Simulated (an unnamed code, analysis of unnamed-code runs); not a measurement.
# MgF2 (P4_2/mnm), nudged elastic band: F_i by the interstitialcy path (q = −1)

Aim: the barrier of one jump in MgF2 (P4_2/mnm) at charge −1: F_i by the interstitialcy path. The model is a cell of 72 host atoms with 1 F put in; F is the atom that moves.

Program: the unnamed code. Level of theory: plane-wave PAW DFT, PBEsol; nudged elastic band between two relaxed defect structures at fixed charge in a uniform background; PAW set soft_1. Results are calculated unless marked as measured.

Report form: the programs' logs are mostly left out.

## 1. The starting structure

The cell holds 73 atoms: 24 Mg and 49 F. Cell: a = 9.279 Å, b = 9.279 Å, c = 9.191 Å, α = 90.0°, β = 90.0°, γ = 90.0°. It derives from MgF2 (space group P4_2/mnm). Nearest the centre at fractional (0.924, 0.299, 0.292): F73 at 0.92 Å, F45 at 0.92 Å, Mg26 at 2.03 Å, Mg37 at 2.04 Å, F6 at 2.20 Å, F40 at 2.20 Å, F11 at 2.54 Å, Mg43 at 2.55 Å. The cell carries charge −1.

The cell's shortest repeat is 9.2 Å.

## 2. Relaxation of the start point, charge −1

A barrier is counted from a minimum, so both ends are relaxed first. Small random displacements break the symmetry of the ideal sites, so that the defect can distort if it gains by it. The charge of −1 is set by the electron count, and a uniform background keeps the cell neutral.

Contents of qm1.start/input.yaml:

```yaml
crystal:
  lattice:
    - [9.27873723, 0.0, 0.0]
    - [0.0, 9.27873723, 0.0]
    - [0.0, 0.0, 9.19092355]
  atoms:
    - { symbol: Mg, position: [0.25, 0.25, 0.16666667] }
    - { symbol: Mg, position: [0.0, 0.0, 0.0] }
    - { symbol: F, position: [0.34826869, 0.34826869, 0.0] }
    - { symbol: F, position: [0.40173131, 0.09826869, 0.16666667] }
    - { symbol: F, position: [0.15173131, 0.15173131, 0.0] }
    - { symbol: F, position: [0.09826869, 0.40173131, 0.16666667] }
    - { symbol: Mg, position: [0.25, 0.25, 0.5] }
    - { symbol: Mg, position: [0.0, 0.0, 0.33333333] }
[... 61 atom lines left out ...]
    - { symbol: F, position: [0.90173131, 0.59826869, 0.83333333] }
    - { symbol: F, position: [0.65173131, 0.65173131, 0.66666667] }
    - { symbol: F, position: [0.59826869, 0.90173131, 0.83333333] }
    - { symbol: F, position: [0.0, 0.25, 0.25] }
total_charge: -1
basis:
  ecutwfc: 420
  xc_grid: 2
hamiltonian:
  xc: pbesol
  pseudopotentials: { kind: paw, paw: { folder: soft_1 }, xc_functional: pbe }
kpoints:
  mp_grid: { grid: [1, 1, 1], shift: [0.25, 0.25, 0.25] }
scf:
  occupations: { method: fixed }
  max_iter: 120
output:
  forces: true
relax:
  f_tol: 0.02
  max_steps: 70
  random_displacement: { amplitude: 0.03, seed: 5921 }
```

Launch:

```
$ dft run input.yaml --threads 4 --pin off --max-ram 8478MiB --backend cpu --events-out ev --progress --plain --runs-dir out
```

Elapsed: 70 s, on 4 threads of Arm Neoverse V1, shared host; peak memory 1.5 GiB.

The steps of the relaxation:

```csv
step,energy less that of the first step (eV),largest force component (eV/Å)
1,0.0000,5.4681
2,-3.9348,2.4668
3,-6.1611,0.6771
4,-6.4503,0.0291
5,-6.4503,0.0293
6,-6.4509,0.0020
```

The atoms that moved most (Å, from the sites as typed, ahead of the random displacement, the mean shift of all atoms taken out):

```csv
atom,dx,dy,dz,length
F40,-0.320,-0.369,-0.166,0.516
F45,-0.362,0.316,0.161,0.507
F11,0.364,-0.311,0.160,0.505
F6,0.306,0.355,-0.156,0.494
Mg8,-0.012,0.184,-0.076,0.199
Mg37,0.181,0.008,0.074,0.196
Mg1,-0.176,-0.012,0.074,0.191
Mg26,0.008,-0.175,-0.071,0.189
```

Neighbours of F73 at the end:

```csv
atom,distance (Å)
Mg8,2.232
Mg37,2.239
Mg1,2.262
Mg26,2.267
F40,2.340
F11,2.344
F45,2.344
F6,2.348
```

This step gave:

| Property | Result |
| --- | --- |
| free energy | -85223.3625 eV |
| r.m.s. move of the farther half of the atoms | 0.06576 Å |
| largest move from the ideal geometry of this structure, a common shift of the far atoms taken out | 0.5164 Å |

The relaxation gained 6.451 eV and ended with a largest force component of 0.0020 eV/Å.

## 3. Relaxation of the end point, charge −1

The end point is relaxed in the same cell and settings, so that the two energies compare. Atoms more than 3.2 Å from the middle of the hop start where the first relaxation left them, the nearer ones on or close to their ideal places, with small random displacements.

Contents of qm1.end/input.yaml:

```yaml
crystal:
  lattice:
    - [9.27873723, 0.0, 0.0]
    - [0.0, 9.27873723, 0.0]
    - [0.0, 0.0, 9.19092355]
  atoms:
    - { symbol: Mg, position: [0.23071562, 0.24865888, 0.17500719] }
    - { symbol: Mg, position: [-0.00374985, -0.00778883, -0.00447009] }
[... 3 atom lines left out ...]
    - { symbol: F, position: [0.09826869, 0.40173131, 0.16666667] }
[... 1 atom line left out ...]
    - { symbol: Mg, position: [0.0, 0.0, 0.33333333] }
[... 2 atom lines left out ...]
    - { symbol: F, position: [0.15173131, 0.15173131, 0.33333333] }
    - { symbol: F, position: [0.09826869, 0.40173131, 0.5] }
[... 13 atom lines left out ...]
    - { symbol: Mg, position: [0.0, 0.5, 0.33333333] }
[... 10 atom lines left out ...]
    - { symbol: Mg, position: [0.75, 0.25, 0.16666667] }
[... 1 atom line left out ...]
    - { symbol: F, position: [0.84826869, 0.34826869, 0.0] }
    - { symbol: F, position: [0.90173131, 0.09826869, 0.16666667] }
[... 2 atom lines left out ...]
    - { symbol: Mg, position: [0.75, 0.25, 0.5] }
[... 1 atom line left out ...]
    - { symbol: F, position: [0.75, 0.5, 0.4167] }
    - { symbol: F, position: [0.90173131, 0.09826869, 0.5] }
[... 26 atom lines left out ...]
    - { symbol: F, position: [-0.15146, 0.34854, 0.333333] }
total_charge: -1
basis:
  ecutwfc: 420
  xc_grid: 2
hamiltonian:
  xc: pbesol
  pseudopotentials: { kind: paw, paw: { folder: soft_1 }, xc_functional: pbe }
kpoints:
  mp_grid: { grid: [1, 1, 1], shift: [0.25, 0.25, 0.25] }
scf:
  occupations: { method: fixed }
  max_iter: 120
output:
  forces: true
relax:
  f_tol: 0.02
  max_steps: 70
  random_displacement: { amplitude: 0.01, seed: 5921 }
```

It took 2.4 min on 4 threads; peak memory 1.5 GiB.

Relaxation path:

```csv
step,energy less that of the first step (eV),largest force component (eV/Å)
1,0.0000,5.3618
2,-3.5351,2.2531
3,-5.3417,0.7509
4,-5.6316,0.0454
5,-5.6316,0.0454
6,-5.6349,0.0067
7,-5.6226,0.2211
8,-5.6323,0.0985
9,-5.6356,0.0107
10,-5.6365,0.0539
11,-5.6198,0.1732
12,-5.6373,0.0011
```

Relaxation steps 7, 8, 11 were tried and not accepted.

The atoms that moved most (Å, from the sites as typed, ahead of the random displacement):

```csv
atom,dx,dy,dz,length
F73,0.437,-0.497,-0.205,0.693
F48,-0.240,-0.269,0.132,0.384
F65,-0.209,0.308,-0.079,0.381
F64,0.169,0.246,0.127,0.324
F45,0.000,-0.255,-0.126,0.284
Mg62,0.212,-0.022,0.091,0.232
F40,-0.087,-0.189,-0.101,0.231
Mg26,-0.213,-0.045,0.058,0.226
```

Neighbours of F73 at the end:

```csv
atom,distance (Å)
Mg37,1.956
Mg26,2.022
Mg43,2.145
F45,2.292
F40,2.470
F46,2.548
F6,2.572
F47,2.618
```

Numbers from this step:

| Item | Value |
| --- | --- |
| free energy | -85223.3672 eV |
| r.m.s. move of the farther half of the atoms | 0.06311 Å |
| largest move from the ideal geometry of this structure, a common shift of the far atoms taken out | 0.7049 Å |

The relaxation gained 5.637 eV and ended with a largest force component of 0.0011 eV/Å. The end lies 0.005 eV below the start.

## 4. Nudged elastic band, charge −1

5 movable images are laid between the ends on a pair-potential path, which keeps atoms from colliding in the first guess. Each image feels the true force across the path and a spring force along it. The highest image is set to climb to the top of the path.

This step: plane-wave PAW DFT, PBEsol; nudged elastic band between two relaxed defect structures at fixed charge in a uniform background; PAW set soft_1.

Contents of qm1.neb/input.yaml:

```yaml
crystal:
  lattice:
    - [9.27873723, 0.0, 0.0]
    - [0.0, 9.27873723, 0.0]
    - [0.0, 0.0, 9.19092355]
  atoms:
    - { symbol: Mg, position: [0.23089727, 0.24893062, 0.17465914] }
    - { symbol: Mg, position: [-0.0035682, -0.0075171, -0.00481814] }
    - { symbol: F, position: [0.34945345, 0.34130695, 0.00040467] }
    - { symbol: F, position: [0.40173667, 0.10182969, 0.16600595] }
    - { symbol: F, position: [0.14483103, 0.15023254, 0.00035583] }
    - { symbol: F, position: [0.13110613, 0.44021135, 0.14967902] }
    - { symbol: Mg, position: [0.25757142, 0.24693259, 0.50469519] }
    - { symbol: Mg, position: [-0.00144197, 0.01998419, 0.32506237] }
    - { symbol: F, position: [0.34368123, 0.34951131, 0.33476876] }
    - { symbol: F, position: [0.4173367, 0.10426659, 0.50798147] }
    - { symbol: F, position: [0.1907951, 0.11841904, 0.35075589] }
    - { symbol: F, position: [0.09968502, 0.3951472, 0.49952007] }
    - { symbol: Mg, position: [0.24841418, 0.24741224, 0.83748512] }
    - { symbol: Mg, position: [-0.00289284, 0.00158366, 0.66244562] }
    - { symbol: F, position: [0.34471607, 0.3502751, 0.67299521] }
    - { symbol: F, position: [0.40122606, 0.09559373, 0.83245352] }
    - { symbol: F, position: [0.15259473, 0.1506566, 0.66847545] }
    - { symbol: F, position: [0.09945664, 0.40291036, 0.8315614] }
    - { symbol: Mg, position: [0.24724066, 0.74959043, 0.16699524] }
    - { symbol: Mg, position: [0.0031612, 0.5077731, -0.00460375] }
    - { symbol: F, position: [0.34949086, 0.85139318, 0.00068485] }
    - { symbol: F, position: [0.40188785, 0.59925157, 0.16654687] }
    - { symbol: F, position: [0.14605347, 0.66732309, -0.0077896] }
    - { symbol: F, position: [0.09908081, 0.90664215, 0.16518595] }
    - { symbol: Mg, position: [0.24449461, 0.75186708, 0.49704971] }
    - { symbol: Mg, position: [0.00069593, 0.48139123, 0.32554636] }
    - { symbol: F, position: [0.34893534, 0.8481985, 0.33346603] }
    - { symbol: F, position: [0.39872757, 0.59995595, 0.49925032] }
    - { symbol: F, position: [0.14828693, 0.65201795, 0.33388699] }
    - { symbol: F, position: [0.09087968, 0.90058549, 0.49954932] }
    - { symbol: Mg, position: [0.25291898, 0.75604241, 0.83132029] }
    - { symbol: Mg, position: [0.0026962, 0.49876254, 0.66256855] }
    - { symbol: F, position: [0.35003562, 0.84926457, 0.66310971] }
    - { symbol: F, position: [0.40085448, 0.60042192, 0.83693342] }
    - { symbol: F, position: [0.15452734, 0.65157742, 0.66752032] }
    - { symbol: F, position: [0.09985537, 0.90519542, 0.82698575] }
    - { symbol: Mg, position: [0.76933106, 0.25106657, 0.17469729] }
    - { symbol: Mg, position: [0.50145994, 0.00554086, 0.00287767] }
    - { symbol: F, position: [0.85487483, 0.35009377, 0.00035376] }
    - { symbol: F, position: [0.86709964, 0.05864967, 0.14861143] }
    - { symbol: F, position: [0.64992514, 0.15936066, 0.00019189] }
    - { symbol: F, position: [0.59811647, 0.3985794, 0.16604311] }
    - { symbol: Mg, position: [0.7422556, 0.25366897, 0.50469233] }
    - { symbol: Mg, position: [0.49912837, 0.00292254, 0.33305703] }
    - { symbol: F, position: [0.80907968, 0.38248586, 0.35086585] }
    - { symbol: F, position: [0.89980324, 0.10521702, 0.49981788] }
    - { symbol: F, position: [0.65623118, 0.15101193, 0.33481237] }
    - { symbol: F, position: [0.58240887, 0.39623838, 0.50797976] }
    - { symbol: Mg, position: [0.75125897, 0.2530031, 0.83745378] }
    - { symbol: Mg, position: [0.50577349, -0.00284, 0.66872268] }
    - { symbol: F, position: [0.84715655, 0.34985308, 0.66851253] }
    - { symbol: F, position: [0.90029944, 0.09749896, 0.83140028] }
    - { symbol: F, position: [0.65490171, 0.15030157, 0.67295367] }
    - { symbol: F, position: [0.59845703, 0.40490479, 0.83242936] }
    - { symbol: Mg, position: [0.7526068, 0.75123444, 0.16689727] }
    - { symbol: Mg, position: [0.49835322, 0.49487246, 0.00296777] }
    - { symbol: F, position: [0.8540609, 0.83244607, -0.00822407] }
    - { symbol: F, position: [0.90063951, 0.594104, 0.1652193] }
    - { symbol: F, position: [0.65016137, 0.64911071, 0.00072361] }
    - { symbol: F, position: [0.59767068, 0.90114008, 0.16652238] }
    - { symbol: Mg, position: [0.75521475, 0.74876006, 0.49703472] }
    - { symbol: Mg, position: [0.50075623, 0.49760787, 0.33300732] }
    - { symbol: F, position: [0.85148757, 0.84852835, 0.3340119] }
    - { symbol: F, position: [0.90897209, 0.60010934, 0.49976041] }
    - { symbol: F, position: [0.65086425, 0.65240742, 0.3334014] }
    - { symbol: F, position: [0.60098024, 0.90056502, 0.49930043] }
    - { symbol: Mg, position: [0.74677961, 0.74418516, 0.83120975] }
    - { symbol: Mg, position: [0.49392534, 0.50333463, 0.66868915] }
    - { symbol: F, position: [0.8452511, 0.84876845, 0.66754438] }
    - { symbol: F, position: [0.89990931, 0.59502411, 0.82703027] }
    - { symbol: F, position: [0.6496794, 0.65116134, 0.66298949] }
    - { symbol: F, position: [0.59892333, 0.89999912, 0.83689906] }
    - { symbol: F, position: [-0.00119112, 0.24881762, 0.25009247] }
total_charge: -1
basis:
  ecutwfc: 420
  xc_grid: 2
hamiltonian:
  xc: pbesol
  pseudopotentials: { kind: paw, paw: { folder: soft_1 }, xc_functional: pbe }
kpoints:
  mp_grid: { grid: [1, 1, 1], shift: [0.25, 0.25, 0.25] }
scf:
  occupations: { method: fixed }
  max_iter: 120
output:
  forces: true
neb:
  images: 5
  f_tol: 0.04
  climbing: true
  initial_path: idpp
  max_iterations: 45
  order_check: false
  final_atoms:
    - { symbol: Mg, position: [0.2496034, 0.25609682, 0.16828461] }
    - { symbol: Mg, position: [0.00400193, -0.0071692, -0.0036634] }
[... 3 atom lines left out ...]
    - { symbol: F, position: [0.1029116, 0.41105733, 0.16403805] }
[... 1 atom line left out ...]
    - { symbol: Mg, position: [-0.00156616, 0.00489879, 0.33147448] }
[... 3 atom lines left out ...]
    - { symbol: F, position: [0.09404598, 0.40191997, 0.50032697] }
[... 13 atom lines left out ...]
    - { symbol: Mg, position: [-0.02188203, 0.49469965, 0.33815518] }
[... 10 atom lines left out ...]
    - { symbol: Mg, position: [0.75568347, 0.24187284, 0.16067453] }
[... 1 atom line left out ...]
    - { symbol: F, position: [0.85060032, 0.34702612, -0.00326695] }
    - { symbol: F, position: [0.89348429, 0.07740487, 0.1541728] }
[... 2 atom lines left out ...]
    - { symbol: Mg, position: [0.7523126, 0.26760762, 0.4897567] }
[... 1 atom line left out ...]
    - { symbol: F, position: [0.75113624, 0.47204327, 0.40146668] }
    - { symbol: F, position: [0.89793355, 0.09644803, 0.5014913] }
    - { symbol: F, position: [0.65129312, 0.15695315, 0.33015089] }
[... 25 atom lines left out ...]
    - { symbol: F, position: [-0.1032164, 0.29454363, 0.30953848] }
```

Run time: 13 min. Hardware: 4 threads; peak memory 4.3 GiB.

The path, image by image:

```csv
image,path (Å),energy (eV),"F73: x, y, z (Å)"
0,0.000,0.0000,"-0.011, 2.309, 2.299"
1,0.436,-0.0026,"-0.241, 2.379, 2.398"
2,0.872,0.0127,"-0.436, 2.409, 2.570"
3,1.308,0.0311,"-0.623, 2.474, 2.707"
4,1.605,0.0230,"-0.745, 2.547, 2.768"
5,1.903,0.0033,"-0.860, 2.631, 2.822"
6,2.201,-0.0046,"-0.958, 2.733, 2.845"
```

Read from the output:

```
free energy      : -85223.3314 eV
barrier forward  : 0.03110 eV
barrier backward : 0.03574 eV
end less start   : -0.004642 eV
hop length       : 1.172 Å
```

Track of the atom that was set to move:

```csv
image,x (Å),y (Å),z (Å),nearest neighbour,distance (Å)
0,-0.011,2.309,2.299,Mg,2.232
1,-0.241,2.379,2.398,Mg,2.058
2,-0.436,2.409,2.57,Mg,2.008
3,-0.623,2.474,2.707,Mg,1.99
4,-0.745,2.547,2.768,Mg,1.971
5,-0.86,2.631,2.822,Mg,1.966
6,-0.958,2.733,2.845,Mg,1.956
```

The band met its tolerance of 0.04 eV/Å after 8 iterations, with image 3 on top (the start counts as 0). F73, which moves farthest between the ends, has 4 Mg at 2.23 to 2.27 Å and 4 F at 2.34 Å nearest at the start and 2 Mg at 1.99 to 2.07 Å and 1 F at 2.27 Å at the top.

## 5. Single point at the start point, PBEsol, denser k-mesh

Three single points on a mesh of more k-points (start, top, end) test the sampling. The start is shown; top and end are run alike.

This step: plane-wave PAW DFT, PBEsol; single point of a defect supercell on a structure of the PBEsol path; PAW set soft_1.

Contents of qm1.start.mesh/input.yaml:

```yaml
crystal:
  lattice:
    - [9.27873723, 0.0, 0.0]
    - [0.0, 9.27873723, 0.0]
    - [0.0, 0.0, 9.19092355]
  atoms:
    - { symbol: Mg, position: [0.23089727, 0.24893062, 0.17465914] }
    - { symbol: Mg, position: [-0.0035682, -0.0075171, -0.00481814] }
[... 3 atom lines left out ...]
    - { symbol: F, position: [0.13110613, 0.44021135, 0.14967902] }
[... 1 atom line left out ...]
    - { symbol: Mg, position: [-0.00144197, 0.01998419, 0.32506237] }
[... 3 atom lines left out ...]
    - { symbol: F, position: [0.09968502, 0.3951472, 0.49952007] }
[... 13 atom lines left out ...]
    - { symbol: Mg, position: [0.00069593, 0.48139123, 0.32554636] }
[... 10 atom lines left out ...]
    - { symbol: Mg, position: [0.76933106, 0.25106657, 0.17469729] }
[... 1 atom line left out ...]
    - { symbol: F, position: [0.85487483, 0.35009377, 0.00035376] }
    - { symbol: F, position: [0.86709964, 0.05864967, 0.14861143] }
[... 2 atom lines left out ...]
    - { symbol: Mg, position: [0.7422556, 0.25366897, 0.50469233] }
[... 1 atom line left out ...]
    - { symbol: F, position: [0.80907968, 0.38248586, 0.35086585] }
    - { symbol: F, position: [0.89980324, 0.10521702, 0.49981788] }
    - { symbol: F, position: [0.65623118, 0.15101193, 0.33481237] }
[... 25 atom lines left out ...]
    - { symbol: F, position: [-0.00119112, 0.24881762, 0.25009247] }
total_charge: -1
basis:
  ecutwfc: 420
  xc_grid: 2
hamiltonian:
  xc: pbesol
  pseudopotentials: { kind: paw, paw: { folder: soft_1 }, xc_functional: pbe }
kpoints:
  mp_grid: { grid: [2, 2, 2], shift: [0.5, 0.5, 0.5] }
scf:
  occupations: { method: fixed }
  max_iter: 120
output:
  forces: true
  eigenvalues: true
checkpoint:
  write: "../qm1.start.mesh.run"
  compress: false
  write_wavefunctions: false
  write_every: 100000
```

Elapsed: 65 s, on 4 threads; peak memory 4.6 GiB.

Numbers from this step:

```
free energy : -85223.3625 eV
```

## 6. Barrier from single points, PBEsol, denser k-mesh

Analysis of the runs above: barrier from PBEsol single points on the PBEsol path; PAW set soft_1.

It gives:

| Quantity | Value |
| --- | --- |
| barrier forward | 0.03097 eV |
| barrier backward | 0.03567 eV |
| end less start | -0.004704 eV |

This gives 0.031 eV against the band's 0.031 eV (backward 0.036 against 0.036 eV). This mesh holds only the band's own point and its sign variants, so it tests the average over those and no finer sampling.

## 7. Single point at the start point, r2SCAN

Three single points with a meta-GGA, at its higher cutoff of 500 eV, show what it does to the barrier on the path found. The start is shown; top and end are run alike.

This step: plane-wave PAW DFT, r2SCAN; single point of a defect supercell on a structure of the PBEsol path; PAW set soft_1.

qm1.start.r2scan/input.yaml, as its differences from qm1.start.mesh/input.yaml of step 5:

```diff
@@ -31,9 +31,9 @@
 basis:
-  ecutwfc: 420
+  ecutwfc: 500
   xc_grid: 2
 hamiltonian:
-  xc: pbesol
-  pseudopotentials: { kind: paw, paw: { folder: soft_1 }, xc_functional: pbe }
+  xc: r2scan
+  pseudopotentials: { kind: paw, paw: { folder: soft_1 } }
 kpoints:
-  mp_grid: { grid: [2, 2, 2], shift: [0.5, 0.5, 0.5] }
+  mp_grid: { grid: [1, 1, 1], shift: [0.25, 0.25, 0.25] }
 scf:
@@ -45,3 +45,3 @@
 checkpoint:
-  write: "../qm1.start.mesh.run"
+  write: "../qm1.start.r2scan.run"
   compress: false
```

The job ended after 30 s (4 threads; peak memory 2.2 GiB).

Read from the output:

```yaml
free_energy: -86040.6554 eV
```

## 8. Barrier from single points, r2SCAN

Analysis of the runs above: barrier from r2SCAN single points on the PBEsol path; PAW set soft_1.

It gives:

* barrier forward: 0.03378 eV
* barrier backward: 0.04200 eV
* end less start: -0.008217 eV

This gives 0.034 eV against the band's 0.031 eV.

(Continued in part 2 of 2.)

[Logs are printed without paths, hosts, clocks, repeated set-up lines and the standing remarks that a program may print on its own settings, such as how far it seeks lower states.]

[Hosts, paths, dates, database ids (printed as entryN), source tags and the programs' standing remarks are cut or masked in the printed files.]
